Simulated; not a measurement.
# PtSe2 (Sudovikovite, P-3m1): zone-centre modes under pressure, part 2 of 3

Wanted: Grüneisen parameters and pressure coefficients of the modes of PtSe2 (Sudovikovite, P-3m1).

DFT PBEsol+D3(BJ), scalar-relativistic, plane waves, PAW; PAW set soft_1.

So far. Step 3 (Tight relaxation): The largest force component left is 0.054 meV/Å and the pressure is 0.001 GPa, within the tolerances set. The cell now holds 18.69 Å³/atom.

The database entry behind the starting cell has ideal inner coordinates that were not refined, so it need not match the best structure at ambient conditions.

## Step 4: Modes at rest

The force constants come from the linear response of the density to a displacement.

The modes at rest are the reference of the series.

input.yaml

```yaml
crystal:
  lattice:
    - [3.7390893423, 0.0, 0.0]
    - [-1.8695446711, 3.2381463575, 0.0]
    - [0.0, 0.0, 4.6300996147]
  atoms:
    - { symbol: Se, position: [0.3333333333, 0.6666666667, 0.2720632218] }
    - { symbol: Se, position: [0.6666666667, 0.3333333333, 0.7279367782] }
    - { symbol: Pt, position: [0.0, 0.0, 0.0] }
kpoints:
  mp_grid: { grid: [15, 15, 8] }
hamiltonian:
  xc: pbesol
  dispersion: d3bj
  pseudopotentials: { kind: paw, paw: { folder: soft_1 }, xc_functional: pbe }
scf:
  occupations: { method: methfessel_paxton, width: 0.2 }
output:
  eigenvalues: true
phonons:
  method: dfpt
```

Run with:

```console
> dft run input.yaml --threads 4 --pin off --max-ram 10240MiB --backend cpu --events-out ev --progress --plain --runs-dir out
```

Numbers of over 12 decimals in the logs are rounded to 6 here.

The log of the run:

```text
[...]
Crystal: 3 atoms, lattice volume = 56.060 Å³
Basis set: ecut = 420 eV, 1095 PW (Γ), exchange–correlation on 50×50×64 points (8 copies of the dense FFT grid, shifted against one another)
Bands: 30, of which v1, the nominal top of the filled ones, is band 25 counted from 1 (24 counted from 0)
Symmetry: 12 space group operations
k-points: 488 of 1800 (irreducible under 2 space group operations, time reversal used)
[...]
SCF iter   1: F=—  HF=-23236.615719 eV  |F-HF|=—  |Δ(HF+E_count)|=         —  Δρ=5.08e-2  dr2=7.34e-1  ethr=3.10e-3  ⟨swp⟩=4.9  Hψ=53124  notcnv=0
[...]
SCF iter  13: F=-23236.405653 eV  HF=-23236.405653 eV  |F-HF|=7.28e-12  |Δ(HF+E_count)|=  2.91e-11  S|Δr|=    0.00e0  Δρ=8.84e-8  dr2=3.06e-12  ethr=1.00e-12  ⟨swp⟩=6.7  Hψ=70555  notcnv=0
SCF 1 converged in 13 iterations: F = -23236.405653 eV  dr2 = 3.06e-12
[...]
DFPT response loops at Γ: preconditioner auto → Kerker (q_TF=auto, 2.677 Å⁻¹) (partly filled bands, converged f_vac=0.009); β = 1.00, the filter's whole step (`scf.mixing.beta` (0.50) is not read by the response loops under this deck's `scf.mixing.preconditioner`; to damp them name `kerker` or `kerker_dos`, under which they read `scf.mixing.beta`, and type it under 1.00, their step now; both keys bind the ground state too); Broyden in place of MSR1
SCF converged after 13 iterations
[...]
Free energy (F): -23236.405653 eV
[...]
Internal energy: -23236.407304 eV  (E = F + TS)
E sigma→0 (E₀):  -23236.406066 eV
Entropy (-TS):   0.001650 eV (0.550 meV/atom)
Fermi energy:    14.289072 eV
[...]
--- Band table (eV; the first three rows and the last of 488) ---
  k-point 0: bands = [... 21 lower, 11.7938, 13.2764, 13.2764, 15.2283, 15.2283, 15.2864, 17.3147, 18.6225, ... 1 higher]
  k-point 1: bands = [... 21 lower, 11.7848, 13.1014, 13.1014, 14.7878, 15.4773, 15.4773, 17.4871, 19.1232, ... 1 higher]
  k-point 2: bands = [... 21 lower, 11.7368, 12.7595, 12.7595, 13.7898, 16.0289, 16.0289, 18.0579, 20.0397, ... 1 higher]
  k-point 487: bands = [... 21 lower, 10.9099, 11.1316, 11.7296, 13.0114, 15.1667, 15.6840, 19.0027, 21.1750, ... 1 higher]
--- Phonons (Γ-DFPT): 4 representative perturbations + reference, on 488 of 1800 k-points (Σ response iterations 12) ---
  k mesh reduced under 2 symmetry operations, with k and −k counted as one. Each operation leaves every solved perturbation unchanged. A smaller set is not used because it would not reduce the number of displacements times k-points to solve
  ASR residual: 7.128e-5 → 0.000e0 eV/Å²; symmetrization residual: 1.325e-5 eV/Å²
  pairwise dispersion correction: d3bj (s6 = 1.0, s8 = 2.9491, a1 = 0.4466, a2_bohr = 6.1742), with the weights of each atom's references fixed at the reference crystal's, and the forces and stress that the weights' published response gives there kept as a pressure on the atom's counted neighbours (hamiltonian.dispersion)
  ASR residual per site (eV/Å²): 7.13e-5 7.13e-5 5.43e-5
  Γ frequencies (cm⁻¹): 0.00 0.00 0.00 167.32 167.32 217.06 222.09 222.39 222.39
  non-analytic LO–TO correction: not included (Born effective charges unavailable; polar crystals: no LO–TO splitting at Γ)
```

Wall time 1.9 min (4 threads of Arm Neoverse V1, shared host); peak memory 2.6 GiB.

Numbers from this step:

```yaml
sum_rule_residual_before_enforcement: 7.13e-5 eV/Å²
point_group: -3m
highest_optical_mode_at_the_zone_centre_no_lo_to_term: 222.4 cm⁻¹
lowest_optical_zone_centre_mode: 167.3 cm⁻¹
```

Patterns of degenerate modes are one choice out of their space. The modes at Γ (shares of kinetic energy by element, %):

| mode | frequency (cm⁻¹) | symmetry | Se % | Pt % |
| --- | --- | --- | --- | --- |
| 1 | 0.0 | acoustic | 45 | 55 |
| 2 | 0.0 | acoustic | 45 | 55 |
| 3 | 0.0 | acoustic | 45 | 55 |
| 4 | 167.3 | Eg | 100 | 0 |
| 5 | 167.3 | Eg | 100 | 0 |
| 6 | 217.1 | A1g | 100 | 0 |
| 7 | 222.1 | A2u | 55 | 45 |
| 8 | 222.4 | Eu | 55 | 45 |
| 9 | 222.4 | Eu | 55 | 45 |

Displacements in mode 4 (167.3 cm⁻¹), the largest set to 1:
```
Se1  0.00 -1.00  0.00
Se2  0.00  1.00  0.00
Pt3  0.00  0.00  0.00
```

Displacements in mode 7 (222.1 cm⁻¹), the largest set to 1:
```
Se1  0.00  0.00 -1.00
Se2  0.00  0.00 -1.00
Pt3  0.00  0.00  0.81
```

Before it was imposed, the acoustic sum rule was missed by 7.1e-5 eV/Å². Small misses are needed for a sound result but don't prove that mesh and cutoff are converged. The lowest optical mode is real, 167 cm⁻¹.

## Step 5: A member of the series: 1.06 times the volume at rest

The cell is set to 1.06 times the volume at rest, and shape and atoms relax at that volume.

input.yaml, the sections that differ from step 4:

```yaml
crystal:
  lattice:
    - [3.7796893241, 0.0, 0.0]
    - [-1.889844662, 3.2733069731, 0.0]
    - [0.0, 0.0, 4.8030341757]
  atoms:
    - { symbol: Se, position: [0.3333333333, 0.6666666667, 0.2651092455] }
    - { symbol: Se, position: [0.6666666667, 0.3333333333, 0.7348907545] }
    - { symbol: Pt, position: [0.0, 0.0, 0.0] }
output:
  forces: true
  stress: true
  eigenvalues: true
relax:
  adjacent_minimum: "off"
  f_tol: 0.001
  max_steps: 60
  cell: { stress_tol: 0.01, fix: [volume] }
# kpoints, hamiltonian, scf: as in step 4
# phonons: removed
```

The log of the run:

```text
[...]
Crystal: 3 atoms, lattice volume = 59.424 Å³
Basis set: ecut = 420 eV, 1193 PW (Γ), exchange–correlation on 54×54×72 points (8 copies of the dense FFT grid, shifted against one another)
Bands: 30, of which v1, the nominal top of the filled ones, is band 25 counted from 1 (24 counted from 0)
Symmetry: 12 space group operations
[...]
k-points: 192 of 1800
[...]
--- Relaxed structure (4 steps of the walk, 4 accepted, 1 SCFs on fresh bases) ---
[...]
cell:  # Å, volume = 59.4235 Å³
    - [3.761381, -2.872774260779606e-11, 1.1792340701130592e-18]
    - [-1.880691, 3.257452, 0]
    - [1.4985098123804488e-18, 8.651650435459212e-19, 4.849904]
  atoms:
    - { symbol: Se, position: [0.333333, 0.666667, 0.261333] }
    - { symbol: Se, position: [0.666667, 0.333333, 0.738667] }
    - { symbol: Pt, position: [0, 0, 4.815632264991428e-19] }
[key lines of the parts left out:]
SCF converged after 6 iterations
Free energy (F): -23236.362963 eV
Fermi energy:    13.171591 eV
P = ⅓ Tr σ = -3.6337 GPa (-36.337 kbar)
```

Elapsed: 23 s, on 4 threads; peak memory 0.58 GiB; 90 s of CPU time.

Relaxation path:

| step | energy less that of the first step (eV) | largest force component (eV/Å) | pressure (GPa) | volume (Å³) |
| --- | --- | --- | --- | --- |
| 1 | 0.0000 | 0.1957 | -5.08 | 59.42 |
| 2 | -0.0022 | 0.1852 | -2.81 | 59.42 |
| 3 | -0.0051 | 0.0009 | -3.67 | 59.42 |
| 4 | -0.0051 | 0.0003 | -3.63 | 59.42 |
| 5* | -0.0051 | 0.0002 | -3.63 | 59.42 |

Relaxation steps marked * repeat the geometry before them on a plane-wave basis chosen anew for their cell, so energy and pressure can jump there.

The run keeps the 12 symmetry operations that it works with, so distortions that break them were not tested.

| conventional cell, symmetrised | before | after | change |
| --- | --- | --- | --- |
| a (Å) | 3.780 | 3.761 | -0.5 % |
| b (Å) | 3.780 | 3.761 | -0.5 % |
| c (Å) | 4.803 | 4.850 | +1.0 % |
| volume (Å³/atom) | 19.81 | 19.81 | +0.0 % |

The atoms that moved most (Å, as changes of fractional coordinates times the final cell):

| atom | dx | dy | dz | length |
| --- | --- | --- | --- | --- |
| Se2 | 0.000 | 0.000 | 0.018 | 0.018 |
| Se1 | 0.000 | 0.000 | -0.018 | 0.018 |

Final coordinates:

```xyz
3
Lattice="3.7614 0.0000 0.0000 -1.8807 3.2575 0.0000 0.0000 0.0000 4.8499" Properties=species:S:1:pos:R:3 pbc="T T T"
Se    0.0000    2.1716    1.2674
Se    1.8807    1.0858    3.5825
Pt    0.0000    0.0000    0.0000
```

Numbers from this step:

* pressure: -3.634 GPa
* volume per atom: 19.81 Å³

The largest force component left is 0.22 meV/Å, at a pressure of -3.63 GPa.

## Step 6: Zone-centre modes of the member: 1.06 times the volume at rest

The zone-centre modes follow for 1.06 times the volume at rest.

input.yaml, the sections that differ from step 5:

```yaml
crystal:
  lattice:
    - [3.7613814349, 0.0, 0.0]
    - [-1.8806907174, 3.257451876, 0.0]
    - [0.0, 0.0, 4.8499038801]
  atoms:
    - { symbol: Se, position: [0.3333333333, 0.6666666667, 0.2613332273] }
    - { symbol: Se, position: [0.6666666667, 0.3333333333, 0.7386667727] }
    - { symbol: Pt, position: [0.0, 0.0, 0.0] }
output:
  eigenvalues: true
phonons:
  method: dfpt
# kpoints, hamiltonian, scf: as in step 5
# relax: removed
```

The log of the run:

```text
[...]
Crystal: 3 atoms, lattice volume = 59.424 Å³
Basis set: ecut = 420 eV, 1169 PW (Γ), exchange–correlation on 54×54×72 points (8 copies of the dense FFT grid, shifted against one another)
Bands: 30, of which v1, the nominal top of the filled ones, is band 25 counted from 1 (24 counted from 0)
Symmetry: 12 space group operations
k-points: 488 of 1800 (irreducible under 2 space group operations, time reversal used)
[...]
SCF iter   1: F=—  HF=-23236.585421 eV  |F-HF|=—  |Δ(HF+E_count)|=         —  Δρ=5.05e-2  dr2=7.83e-1  ethr=3.10e-3  ⟨swp⟩=5.1  Hψ=53152  notcnv=0
[...]
SCF iter  13: F=-23236.362963 eV  HF=-23236.362963 eV  |F-HF|=7.28e-12  |Δ(HF+E_count)|=  6.55e-11  S|Δr|=    0.00e0  Δρ=1.02e-7  dr2=4.79e-12  ethr=1.00e-12  ⟨swp⟩=6.4  Hψ=72877  notcnv=0
SCF 1 converged in 13 iterations: F = -23236.362963 eV  dr2 = 4.79e-12
[...]
SCF converged after 13 iterations
[...]
Free energy (F): -23236.362963 eV
[...]
Internal energy: -23236.364095 eV  (E = F + TS)
E sigma→0 (E₀):  -23236.363246 eV
Entropy (-TS):   0.001132 eV (0.377 meV/atom)
Fermi energy:    13.171591 eV
[...]
--- Band table (eV; the first three rows and the last of 488) ---
  k-point 0: bands = [... 21 lower, 10.7036, 12.1540, 12.1540, 13.9292, 14.3562, 14.3562, 16.4353, 17.2361, ... 1 higher]
  k-point 1: bands = [... 21 lower, 10.6926, 12.0387, 12.0387, 13.4641, 14.5323, 14.5323, 16.6031, 17.6793, ... 1 higher]
  k-point 2: bands = [... 21 lower, 10.6384, 11.7985, 11.7985, 12.5465, 14.9394, 14.9394, 17.0760, 18.5322, ... 1 higher]
  k-point 487: bands = [... 21 lower, 9.8561, 10.0955, 10.6529, 11.8743, 13.9039, 14.4184, 17.8371, 20.0903, ... 1 higher]
[...]
ASR residual: 9.766e-5 → 0.000e0 eV/Å²; symmetrization residual: 1.473e-5 eV/Å²
[...]
ASR residual per site (eV/Å²): 6.98e-5 6.98e-5 9.77e-5
  Γ frequencies (cm⁻¹): 0.00 0.00 0.00 163.12 163.12 202.48 213.16 213.16 217.79
[...]
```

It took 2 min on 4 threads; peak memory 2.7 GiB.

This step gave:

```yaml
sum_rule_residual_before_enforcement: 9.77e-5 eV/Å²
highest_optical_mode_at_the_zone_centre_no_lo_to_term: 217.8 cm⁻¹
lowest_optical_zone_centre_mode: 163.1 cm⁻¹
```

Patterns of degenerate modes are one choice out of their space. Modes at Γ, with each element's share of the kinetic energy:

| mode | frequency (cm⁻¹) | symmetry | Se % | Pt % |
| --- | --- | --- | --- | --- |
| 1 | 0.0 | acoustic | 45 | 55 |
| 2 | 0.0 | acoustic | 45 | 55 |
| 3 | 0.0 | acoustic | 45 | 55 |
| 4 | 163.1 | Eg | 100 | 0 |
| 5 | 163.1 | Eg | 100 | 0 |
| 6 | 202.5 | A1g | 100 | 0 |
| 7 | 213.2 | Eu | 55 | 45 |
| 8 | 213.2 | Eu | 55 | 45 |
| 9 | 217.8 | A2u | 55 | 45 |

Displacements in mode 4 (163.1 cm⁻¹), the largest set to 1:
```
Se1  0.00  1.00  0.00
Se2  0.00 -1.00  0.00
Pt3  0.00  0.00  0.00
```

Displacements in mode 6 (202.5 cm⁻¹), the largest set to 1:
```
Se1  0.00  0.00  1.00
Se2  0.00  0.00 -1.00
Pt3  0.00  0.00  0.00
```

The lowest optical mode is real, 163 cm⁻¹, and the highest lies at 217.8 cm⁻¹.

For the highest optical mode at the zone centre (no LO-TO term), step 4 gave 222 cm⁻¹; this run, with volume ratio 1.06, gives 218 cm⁻¹ (-2 %).

## Step 7: A member of the series: 0.9 times the volume at rest

The cell is set to 0.9 times the volume at rest, and shape and atoms relax at that volume.

input.yaml, the sections that differ from step 6:

```yaml
crystal:
  lattice:
    - [3.6618917023, 0.0, 0.0]
    - [-1.8309458512, 3.17129124, 0.0]
    - [0.0, 0.0, 4.344637401]
  atoms:
    - { symbol: Se, position: [0.3333333333, 0.6666666667, 0.2840193814] }
    - { symbol: Se, position: [0.6666666667, 0.3333333333, 0.7159806186] }
    - { symbol: Pt, position: [0.0, 0.0, 0.0] }
output:
  forces: true
  stress: true
  eigenvalues: true
relax:
  adjacent_minimum: "off"
  f_tol: 0.001
  max_steps: 60
  cell: { stress_tol: 0.01, fix: [volume] }
# kpoints, hamiltonian, scf: as in step 6
# phonons: removed
```

The log of the run:

```text
[...]
Crystal: 3 atoms, lattice volume = 50.454 Å³
Basis set: ecut = 420 eV, 987 PW (Γ), exchange–correlation on 50×50×60 points (8 copies of the dense FFT grid, shifted against one another)
Bands: 30, of which v1, the nominal top of the filled ones, is band 25 counted from 1 (24 counted from 0)
Symmetry: 12 space group operations
[...]
k-points: 192 of 1800
[...]
--- Relaxed structure (4 steps of the walk, 4 accepted, 1 SCFs on fresh bases) ---
[...]
cell:  # Å, volume = 50.4539 Å³
    - [3.673386, 2.8958103010948814e-11, -6.3608554328554675e-19]
    - [-1.836693, 3.181246, 6.360855432855542e-19]
    - [-7.546812593921998e-19, 4.3571542825453e-19, 4.317490]
  atoms:
    - { symbol: Se, position: [0.333333, 0.666667, 0.286772] }
    - { symbol: Se, position: [0.666667, 0.333333, 0.713228] }
    - { symbol: Pt, position: [0, 0, 0] }
[key lines of the parts left out:]
SCF converged after 6 iterations
Free energy (F): -23236.209644 eV
Fermi energy:    16.549254 eV
P = ⅓ Tr σ = 12.7702 GPa (127.702 kbar)
```

It took 21 s on 4 threads; peak memory 0.54 GiB.

The steps of the relaxation:

| step | energy less that of the first step (eV) | largest force component (eV/Å) | pressure (GPa) | volume (Å³) |
| --- | --- | --- | --- | --- |
| 1 | 0.0000 | 0.2330 | 13.90 | 50.45 |
| 2 | -0.0025 | 0.1525 | 12.16 | 50.45 |
| 3 | -0.0039 | 0.0001 | 12.76 | 50.45 |
| 4 | -0.0039 | 0.0001 | 12.77 | 50.45 |
| 5* | -0.0040 | 0.0001 | 12.77 | 50.45 |

Relaxation steps marked * repeat the geometry before them on a plane-wave basis chosen anew for their cell, so energy and pressure can jump there.

Forces are held to the 12 operations that the run works with; a distortion that breaks them can't arise in this run.

| conventional cell, symmetrised | before | after | change |
| --- | --- | --- | --- |
| a (Å) | 3.662 | 3.673 | +0.3 % |
| b (Å) | 3.662 | 3.673 | +0.3 % |
| c (Å) | 4.345 | 4.317 | -0.6 % |
| volume (Å³/atom) | 16.82 | 16.82 | -0.0 % |

The atoms that moved most (Å, as changes of fractional coordinates times the final cell):

| atom | dx | dy | dz | length |
| --- | --- | --- | --- | --- |
| Se2 | 0.000 | 0.000 | -0.012 | 0.012 |
| Se1 | 0.000 | 0.000 | 0.012 | 0.012 |

Final coordinates:

```cif
data_structure
_symmetry_space_group_name_H-M 'P 1'
_symmetry_Int_Tables_number 1
_cell_length_a 3.6734
_cell_length_b 3.6734
_cell_length_c 4.3175
_cell_angle_alpha 90.000
_cell_angle_beta 90.000
_cell_angle_gamma 120.000
_cell_volume 50.45
loop_
_atom_site_label
_atom_site_type_symbol
_atom_site_fract_x
_atom_site_fract_y
_atom_site_fract_z
_atom_site_occupancy
Se1 Se 0.33333 0.66667 0.28677 1
Se2 Se 0.66667 0.33333 0.71323 1
Pt3 Pt 0.00000 0.00000 0.00000 1
```

Numbers from this step:

* pressure: 12.77 GPa
* volume per atom: 16.82 Å³

The largest force component left is 0.064 meV/Å, at a pressure of 12.77 GPa.

[end of part 2 of 3]

[Logs are printed without paths, hosts, clocks, repeated set-up lines and the standing remarks that a program may print on its own settings, such as how far it seeks lower states.]

[Hosts, paths, dates, database ids (printed as entryN), source tags and the programs' standing remarks are cut or masked in the printed files.]
